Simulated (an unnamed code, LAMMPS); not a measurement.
# Settings and their price: amorphous 37HfO2-63TiO2 (mol %) (90 atoms)

Density of this cell: 5.32 g/cm³. The cell holds 90 atoms: 11 Hf, 19 Ti and 60 O. Cell: a = 10.618 Å, b = 10.618 Å, c = 10.618 Å, α = 90.0°, β = 90.0°, γ = 90.0°. 90 atoms (11 Zr, 19 Ti, 60 O) placed at random at 4.16 g/cm³, melted at 5000 K for 10 ps at fixed volume with the Morse and Coulomb pair potential with partial charges (Pedone, Malavasi, Menziani, Cormack and Segre, J. Phys. Chem. B 110, 11780 (2006)). Quenched from 5000 K to 300 K at 200 K/ps and fixed volume, held 10 ps at zero pressure, then minimised at fixed cell. Then Zr was replaced by Hf and the cell scaled by 1.008 (the potential has no terms for the new elements, so the cell is a start for a DFT relaxation).

Geometry: as built.

Reference run: Kohn-Sham DFT, PBE, PAW (set soft_2), plane waves (unnamed code), cutoff 420 eV, Γ point, fixed occupations.

```
r.m.s. force component                           : 0.6226 eV/Å
pressure                                         : -2.556 GPa
gap (highest filled to lowest empty level) : 2.561 eV
SCF cycles                                       : 13
time                                             : 47 s on 4 threads of Arm Neoverse V1, shared host
```

Q: Estimate how much each variant changes the results, and its time and memory.
- cutoff 200 eV
- k-mesh 2×2×2
- cutoff 300 eV
- functional r2SCAN (500 eV)

Each row is set against the plane-wave reference (Kohn-Sham DFT, PBE, PAW (set soft_2), plane waves; r.m.s. force component 0.623 eV/Å). Energies are set beside the reference only for runs with its functional, potentials and electron count. The program adds a Pulay correction for the finite basis to its stress, so pressure follows the cutoff otherwise than in a code without one. Times are for 4 threads of Arm Neoverse V1, shared host. The reference's time includes grids, which some other runs skip.

| run | Δ force, r.m.s. (meV/Å) | share of r.m.s. force (%) | Δ energy (meV/atom) | Δ pressure (GPa) | Δ gap (eV) | cycles | time | host memory (GiB) |
| --- | --- | --- | --- | --- | --- | --- | --- | --- |
| reference | - | - | - | - | - | 13 | 47 s | 1.9 |
| cutoff 200 eV | 786 | 126 | 6010 | 8.11 | 0.0373 | 14 | 21 s | 0.88 |
| k-mesh 2×2×2 | 13.0 | 2.09 | -1.01 | -0.0143 | -0.0501 | 13 | 7.4 min | 6.2 |
| cutoff 300 eV | 65.5 | 10.5 | 356 | -0.973 | -0.0146 | 14 | 31 s | 1.3 |
| functional r2SCAN (500 eV) | 55.4 | 8.90 | - | -4.28 | 0.333 | 13 | 86 s | 3.6 |

The change to functional r2SCAN (500 eV) moves the forces by 55 meV/Å r.m.s. (8.9 %). Among numerical settings the force difference runs from 13 meV/Å (k-mesh 2×2×2) to 786 meV/Å (cutoff 200 eV). The tighter setting k-mesh 2×2×2 moves forces by 2.1 %, so the reference isn't converged in that respect. 

[Logs are printed without paths, hosts, clocks, repeated set-up lines and the standing remarks that a program may print on its own settings, such as how far it seeks lower states.]

[Hosts, paths, dates, database ids (printed as entryN), source tags and the programs' standing remarks are cut or masked in the printed files.]
